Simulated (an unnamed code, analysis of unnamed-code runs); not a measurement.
## How often does F try the jump in CsCaF3 (Pm-3m)?

Aim: the prefactor of a hop in CsCaF3 (Pm-3m) (V_F hop (3.2 Å), charge +1) from the modes of the moving atom at the start and at the top of a path found beforehand. Model: a cell of 60 host atoms with 1 F taken out.

Calculated with the unnamed code; plane-wave PAW DFT, PBEsol; finite-difference force constants of the moving atom alone.

## (1) The structure

The cell holds 59 atoms: 12 Cs, 12 Ca and 35 F. Cell: a = 10.048 Å, b = 12.710 Å, c = 8.987 Å, α = 90.0°, β = 90.0°, γ = 108.4°. It derives from CsCaF3 (space group Pm-3m). Nearest the centre at fractional (0.667, 0.542, 0.250): F38 at 1.44 Å, Ca6 at 1.70 Å, F30 at 2.66 Å, F15 at 2.66 Å, Cs33 at 2.85 Å, Cs47 at 2.85 Å, F39 at 3.39 Å, F9 at 3.45 Å. The cell carries charge +1.

The cell's shortest repeat is 9.0 Å.

## (2) Vibrations of the moving atom at the start point

Harmonic transition-state theory takes the prefactor from the modes at the minimum and at the top. Only the moving atom is displaced, by 0.02 Å, which takes six displaced runs and a reference; the host's atoms are held.

Contents of qp1.start.modes/input.yaml:

```yaml
crystal:
  lattice:
    - [8.98746481, 4.4937324, 0.0]
    - [-8.98746481, 8.98746481, 0.0]
    - [0.0, 0.0, 8.98746481]
  atoms:
    - { symbol: Cs, position: [0.00019227, 0.00347788, -0.00308049] }
    - { symbol: Cs, position: [0.32969043, 0.33228475, -0.00362176] }
    - { symbol: Cs, position: [0.66685736, 0.16367232, -0.0030644] }
    - { symbol: Ca, position: [0.000114, 0.25134766, 0.25000566] }
    - { symbol: Ca, position: [0.33351673, 0.08355114, 0.25000004] }
    - { symbol: Ca, position: [0.65444495, 0.40518269, 0.25002388] }
    - { symbol: F, position: [0.16548035, 0.16628312, 0.25003421] }
    - { symbol: F, position: [0.50152136, 0.00079912, 0.2499726] }
    - { symbol: F, position: [0.84107057, 0.34746323, 0.25000593] }
    - { symbol: F, position: [0.17305027, 0.41475255, 0.24999115] }
    - { symbol: F, position: [0.49749652, 0.24790596, 0.2500209] }
    - { symbol: F, position: [0.83348705, 0.08358237, 0.24999753] }
    - { symbol: F, position: [-0.00102864, 0.25040109, 1.45e-05] }
    - { symbol: F, position: [0.33345466, 0.08355291, -0.00010192] }
    - { symbol: F, position: [0.67662842, 0.42713927, 0.00524155] }
    - { symbol: Cs, position: [0.00013808, 0.0034964, 0.50303812] }
    - { symbol: Cs, position: [0.32963937, 0.33226611, 0.50358908] }
    - { symbol: Cs, position: [0.66690256, 0.16361297, 0.50304225] }
    - { symbol: Ca, position: [-0.00098854, 0.24968971, 0.75002498] }
    - { symbol: Ca, position: [0.33350779, 0.08355271, 0.74997398] }
    - { symbol: Ca, position: [0.66801141, 0.41820048, 0.74999562] }
    - { symbol: F, position: [0.16634333, 0.166941, 0.74998796] }
    - { symbol: F, position: [0.50068425, 0.00017252, 0.75001862] }
    - { symbol: F, position: [0.83265986, 0.33327811, 0.75000798] }
    - { symbol: F, position: [0.1662081, 0.41680517, 0.75005056] }
    - { symbol: F, position: [0.50131445, 0.25137587, 0.74997246] }
    - { symbol: F, position: [0.83351091, 0.08355244, 0.75003414] }
    - { symbol: F, position: [-0.00105194, 0.25041402, 0.50001232] }
    - { symbol: F, position: [0.33352527, 0.08354613, 0.50007544] }
    - { symbol: F, position: [0.67660005, 0.42714266, 0.4947677] }
    - { symbol: Cs, position: [0.00612523, 0.49734177, -0.00857032] }
    - { symbol: Cs, position: [0.33739386, 0.83482901, -0.00364049] }
    - { symbol: Cs, position: [0.66094788, 0.66980058, -0.00855462] }
    - { symbol: Ca, position: [0.01258305, 0.76192311, 0.25002155] }
    - { symbol: Ca, position: [0.33351272, 0.58355154, 0.25000284] }
    - { symbol: Ca, position: [0.66691865, 0.91577697, 0.24999703] }
    - { symbol: F, position: [0.15140561, 0.65646118, 0.2499984] }
    - { symbol: F, position: [0.51561911, 0.51063972, 0.2499494] }
    - { symbol: F, position: [0.82602797, 0.81972871, 0.2500088] }
    - { symbol: F, position: [0.16956781, 0.91918357, 0.25005268] }
    - { symbol: F, position: [0.49399649, 0.75235193, 0.25003632] }
    - { symbol: F, position: [-0.00964898, 0.73989801, 0.00524983] }
    - { symbol: F, position: [0.33353738, 0.58359006, 0.00010725] }
    - { symbol: F, position: [0.66806144, 0.91668835, 5.8e-07] }
    - { symbol: Cs, position: [0.00615972, 0.49729875, 0.50860444] }
    - { symbol: Cs, position: [0.33739396, 0.83481841, 0.50361306] }
    - { symbol: Cs, position: [0.66088954, 0.66981577, 0.50859652] }
    - { symbol: Ca, position: [-0.00098915, 0.74888598, 0.74999825] }
    - { symbol: Ca, position: [0.33353183, 0.58354678, 0.75001162] }
    - { symbol: Ca, position: [0.66801855, 0.9174205, 0.75001081] }
    - { symbol: F, position: [0.1672257, 0.66724449, 0.74996688] }
    - { symbol: F, position: [0.49982909, 0.49986384, 0.74999431] }
    - { symbol: F, position: [0.83438913, 0.83383216, 0.74998563] }
    - { symbol: F, position: [0.16569949, 0.91571698, 0.74995077] }
    - { symbol: F, position: [0.50083678, 0.75029365, 0.75001591] }
    - { symbol: F, position: [0.83352369, 0.58354696, 0.74998553] }
    - { symbol: F, position: [-0.00967459, 0.73990082, 0.49475737] }
    - { symbol: F, position: [0.33351044, 0.58351988, 0.49991028] }
    - { symbol: F, position: [0.668092, 0.91673339, 0.50000707] }
  symmetry: { detect: false }
total_charge: 1
basis:
  ecutwfc: 420
  xc_grid: 2
hamiltonian:
  xc: pbesol
kpoints:
  mp_grid: { grid: [1, 1, 1], shift: [0.25, 0.25, 0.25] }
scf:
  occupations: { method: fixed }
  max_iter: 100
phonons:
  supercell: [1, 1, 1]
  displaced_sites: [37]
  amplitude: 0.02
```

On the command line:

```bash
dft run input.yaml --threads 32 --pin off --max-ram 84787MiB --backend cuda --events-out ev --progress --plain --runs-dir out --max-vram 78GiB
```

Numbers of over 12 decimals in the logs are rounded to 6 here.

What it wrote:

```text
Engine: dft, aarch64-unknown-linux-gnu
[...]
Pseudopotential: Cs, paw, valence charge 9, recommended cutoff 420 eV (normal), Cs.paw
Pseudopotential: Ca, paw, valence charge 10, recommended cutoff 420 eV (normal), Ca.paw
Pseudopotential: F, paw, valence charge 7, recommended cutoff 420 eV (normal), F.paw
Functional definition: PBEsol
[...]
Crystal: 59 atoms, lattice volume = 1088.937 Å³
Basis set: ecut = 420 eV, 21293 PW (Γ), exchange–correlation on 144×180×128 points (8 copies of the dense FFT grid, shifted against one another)
Bands: 295, of which v1, the nominal top of the filled ones, is band 236 counted from 1 (235 counted from 0)
[...]
k-points: 1
[...]
Functional: x = pbesol(κ = 0.804, μ = 0.123457), c = pbesol(β = 0.046)
SCF iter   1: F=—  HF=-116682.774423 eV  |F-HF|=—  |Δ(HF+E_count)|=         —  Δρ=6.43e-3  dr2=3.51e-1  ethr=1.77e-3  ⟨swp⟩=5.0  Hψ=951  notcnv=0  defer=57
[...]
SCF iter   2: F=—  HF=-116682.703409 eV  |F-HF|=—  |Δ(HF+E_count)|=   7.10e-2  Δρ=1.74e-3  dr2=4.15e-2  ethr=7.44e-5  ⟨swp⟩=4.0  Hψ=566  notcnv=0  defer=57
[...]
SCF 1 converged in 11 iterations: F = -116682.709106 eV  dr2 = 2.34e-10
[...]
SCF iter   2: F=—  HF=-116682.708855 eV  |F-HF|=—  |Δ(HF+E_count)|=   1.03e-3  Δρ=2.19e-4  dr2=1.57e-4  ethr=1.71e-7  ⟨swp⟩=2.0  Hψ=452  notcnv=0  defer=52
[...]
SCF iter   9: F=-116682.707590 eV  HF=-116682.707590 eV  |F-HF|=8.73e-11  |Δ(HF+E_count)|=  4.51e-10  Δρ=4.38e-8  dr2=2.13e-11  ethr=1.00e-12  ⟨swp⟩=4.0  Hψ=851  notcnv=0
SCF 2 converged in 9 iterations: F = -116682.707590 eV  dr2 = 2.13e-11
[...]
SCF 7 converged in 7 iterations: F = -116682.708752 eV  dr2 = 1.73e-11
SCF converged after 11 iterations
[...]
--- Band table (eV) ---
[...]
--- Phonons: 6 displaced members + reference (amplitude 0.02 Å, Σ member SCF iterations 48) ---
  symmetry images taken by strict's conditions (phonons.symmetry_images: auto; settled by no image being taken that strict refuses)
  force constants formed among 1 of 59 sites (F 37); the other 58 at rest. The modes move the named sites alone.
  the frequencies, the zero-point energy and the sums are of the block with the acoustic sum rule laid on its rows. Row sums over every site: 1.6e-4 eV/Å² at the most
  transpose residual: 5.5e-4 eV/Å²
  largest component of a force at the reference: 2.6e-3 eV/Å on a named site, 8.0e-3 eV/Å on a site at rest
  frequencies among the named sites at Γ of the cell (cm⁻¹): 137.01 156.03 335.68
  unstable modes among the named sites: 0
  frequencies as built, with no sum rule (cm⁻¹): 137.01 156.03 335.67
  zero-point energy: 0.038975 eV/cell   skipped modes (ω ≤ 0): 0
  not written: the harmonic force-constant file, the file of eigenvectors (these modes' are written with the force constants), the density of states and the dispersion, which are of every site
[...]
```

The job ended after 3.5 s (1 × NVIDIA GB200 with 32 threads of Arm Neoverse V2, shared host; peak memory 1.7 GiB).

The column dr2 measures how far the density is from self-consistency, as an energy; F and HF (Harris–Foulkes) agree once it is small.

This step gave:

```
free energy                : -116682.7091 eV
frequencies of moving atom : 137.0, 156.0, 335.7 cm⁻¹ (negative: imaginary)
```

The three modes are 137, 156 and 336 cm⁻¹: all real, a minimum for this atom with the others held.

## (3) Vibrations of the moving atom at the top of the path

The same at the top, where the mode along the path should be imaginary.

Contents of qp1.top.modes/input.yaml:

```yaml
crystal:
  lattice:
    - [8.98746481, 4.4937324, 0.0]
    - [-8.98746481, 8.98746481, 0.0]
    - [0.0, 0.0, 8.98746481]
  atoms:
    - { symbol: Cs, position: [-0.00099464, 0.00264399, -0.00151534] }
    - { symbol: Cs, position: [0.33105893, 0.32828411, -0.00784455] }
[... 3 atom lines left out ...]
    - { symbol: Ca, position: [0.66954024, 0.40213803, 0.25009464] }
[... 2 atom lines left out ...]
    - { symbol: F, position: [0.85702179, 0.35143127, 0.24970944] }
[... 1 atom line left out ...]
    - { symbol: F, position: [0.489224, 0.2535011, 0.2496284] }
[... 3 atom lines left out ...]
    - { symbol: F, position: [0.66917025, 0.40922573, 0.00151824] }
[... 14 atom lines left out ...]
    - { symbol: F, position: [0.66914261, 0.4090286, 0.49839297] }
[... 2 atom lines left out ...]
    - { symbol: Cs, position: [0.66569472, 0.67422981, -0.01568605] }
    - { symbol: Ca, position: [0.00110197, 0.75958666, 0.24995193] }
    - { symbol: Ca, position: [0.32216338, 0.59182246, 0.2499271] }
[... 2 atom lines left out ...]
    - { symbol: F, position: [0.66169726, 0.56695812, 0.25020929] }
    - { symbol: F, position: [0.8345306, 0.83699789, 0.24996003] }
[... 1 atom line left out ...]
    - { symbol: F, position: [0.48874961, 0.75448918, 0.2499447] }
[... 5 atom lines left out ...]
    - { symbol: Cs, position: [0.66556634, 0.67459158, 0.51575591] }
[... 11 atom lines left out ...]
    - { symbol: F, position: [0.66622367, 0.91831519, 0.50029237] }
  symmetry: { detect: false }
total_charge: 1
basis:
  ecutwfc: 420
  xc_grid: 2
hamiltonian:
  xc: pbesol
kpoints:
  mp_grid: { grid: [1, 1, 1], shift: [0.25, 0.25, 0.25] }
scf:
  occupations: { method: fixed }
  max_iter: 100
phonons:
  supercell: [1, 1, 1]
  displaced_sites: [37]
  amplitude: 0.02
```

What it wrote:

```text
[...]
Crystal: 59 atoms, lattice volume = 1088.937 Å³
Basis set: ecut = 420 eV, 21293 PW (Γ), exchange–correlation on 144×180×128 points (8 copies of the dense FFT grid, shifted against one another)
Bands: 295, of which v1, the nominal top of the filled ones, is band 236 counted from 1 (235 counted from 0)
[...]
k-points: 1
[...]
SCF iter   2: F=—  HF=-116682.245696 eV  |F-HF|=—  |Δ(HF+E_count)|=   6.93e-2  Δρ=1.72e-3  dr2=1.99e-2  ethr=6.60e-5  ⟨swp⟩=3.0  Hψ=563  notcnv=0  defer=57
[...]
SCF 1 converged in 11 iterations: F = -116682.243929 eV  dr2 = 2.97e-10
[...]
SCF iter   2: F=—  HF=-116682.244832 eV  |F-HF|=—  |Δ(HF+E_count)|=   1.02e-3  Δρ=2.21e-4  dr2=1.81e-4  ethr=2.00e-7  ⟨swp⟩=2.0  Hψ=430  notcnv=0  defer=55
[...]
SCF iter  10: F=-116682.243321 eV  HF=-116682.243321 eV  |F-HF|=5.82e-11  |Δ(HF+E_count)|=  2.76e-10  Δρ=3.88e-8  dr2=1.69e-11  ethr=1.00e-12  ⟨swp⟩=4.0  Hψ=961  notcnv=0
SCF 2 converged in 10 iterations: F = -116682.243321 eV  dr2 = 1.69e-11
[...]
SCF 3 converged in 7 iterations: F = -116682.242779 eV  dr2 = 1.09e-11
[...]
SCF 7 converged in 7 iterations: F = -116682.243219 eV  dr2 = 8.91e-12
SCF converged after 11 iterations
[...]
--- Band table (eV) ---
[...]
transpose residual: 3.3e-4 eV/Å²
[...]
frequencies among the named sites at Γ of the cell (cm⁻¹): -84.17 233.12 355.51
  unstable modes among the named sites: 1
  frequencies as built, with no sum rule (cm⁻¹): -84.17 233.12 355.51
  zero-point energy: 0.036490 eV/cell   skipped modes (ω ≤ 0): 1, of them read as no rigid motion or as one in doubt: 1 (1.000e0 modes/cell left out, lowest -84.17 cm⁻¹)
[...]
```

Run time: 3.5 s. Hardware: 1 × NVIDIA GB200 with 32 threads; peak memory 1.7 GiB.

Read from the output:

| Item | Value |
| --- | --- |
| free energy | -116682.2439 eV |
| frequencies of moving atom | -84.17, 233.1, 355.5 cm⁻¹ (negative: imaginary) |

The three modes are 84i, 233 and 356 cm⁻¹: one imaginary, a saddle of first order for this atom with the others held.

## (4) Attempt frequency and hop rate

Analysis of the runs above: harmonic transition-state theory from the moving atom's modes alone (Vineyard), PBEsol.

It gives:

```
attempt frequency : 2.596 THz
```

Table of hop rate by temperature:

```csv
temperature (K),hop rate (1/s)
200,4.92
300,39779
400,3.6e6
600,3.2e8
800,3.0e9
1000,1.2e10
```

## (5) What came out

```json
{
  "attempt frequency (attempt frequency and hop rate)": "2.60 THz"
}
```

In words: The attempt frequency, the product of the three frequencies at the start over that of the two real ones at the top (Vineyard), is 2.6 THz. With the barrier of 0.47 eV it gives 3.2e+08 hops a second at 600 K along this one path; equivalent neighbouring sites multiply that. The host's atoms were held, though they move along the path too, so the prefactor is rough. Limits: one k-point off the zone centre stands for the whole zone; periodic copies of the defect are only 9.0 Å apart; spin–orbit coupling, which can matter with heavy atoms, is left out.

[Logs are printed without paths, hosts, clocks, repeated set-up lines and the standing remarks that a program may print on its own settings, such as how far it seeks lower states.]

[Hosts, paths, dates, database ids (printed as entryN), source tags and the programs' standing remarks are cut or masked in the printed files.]
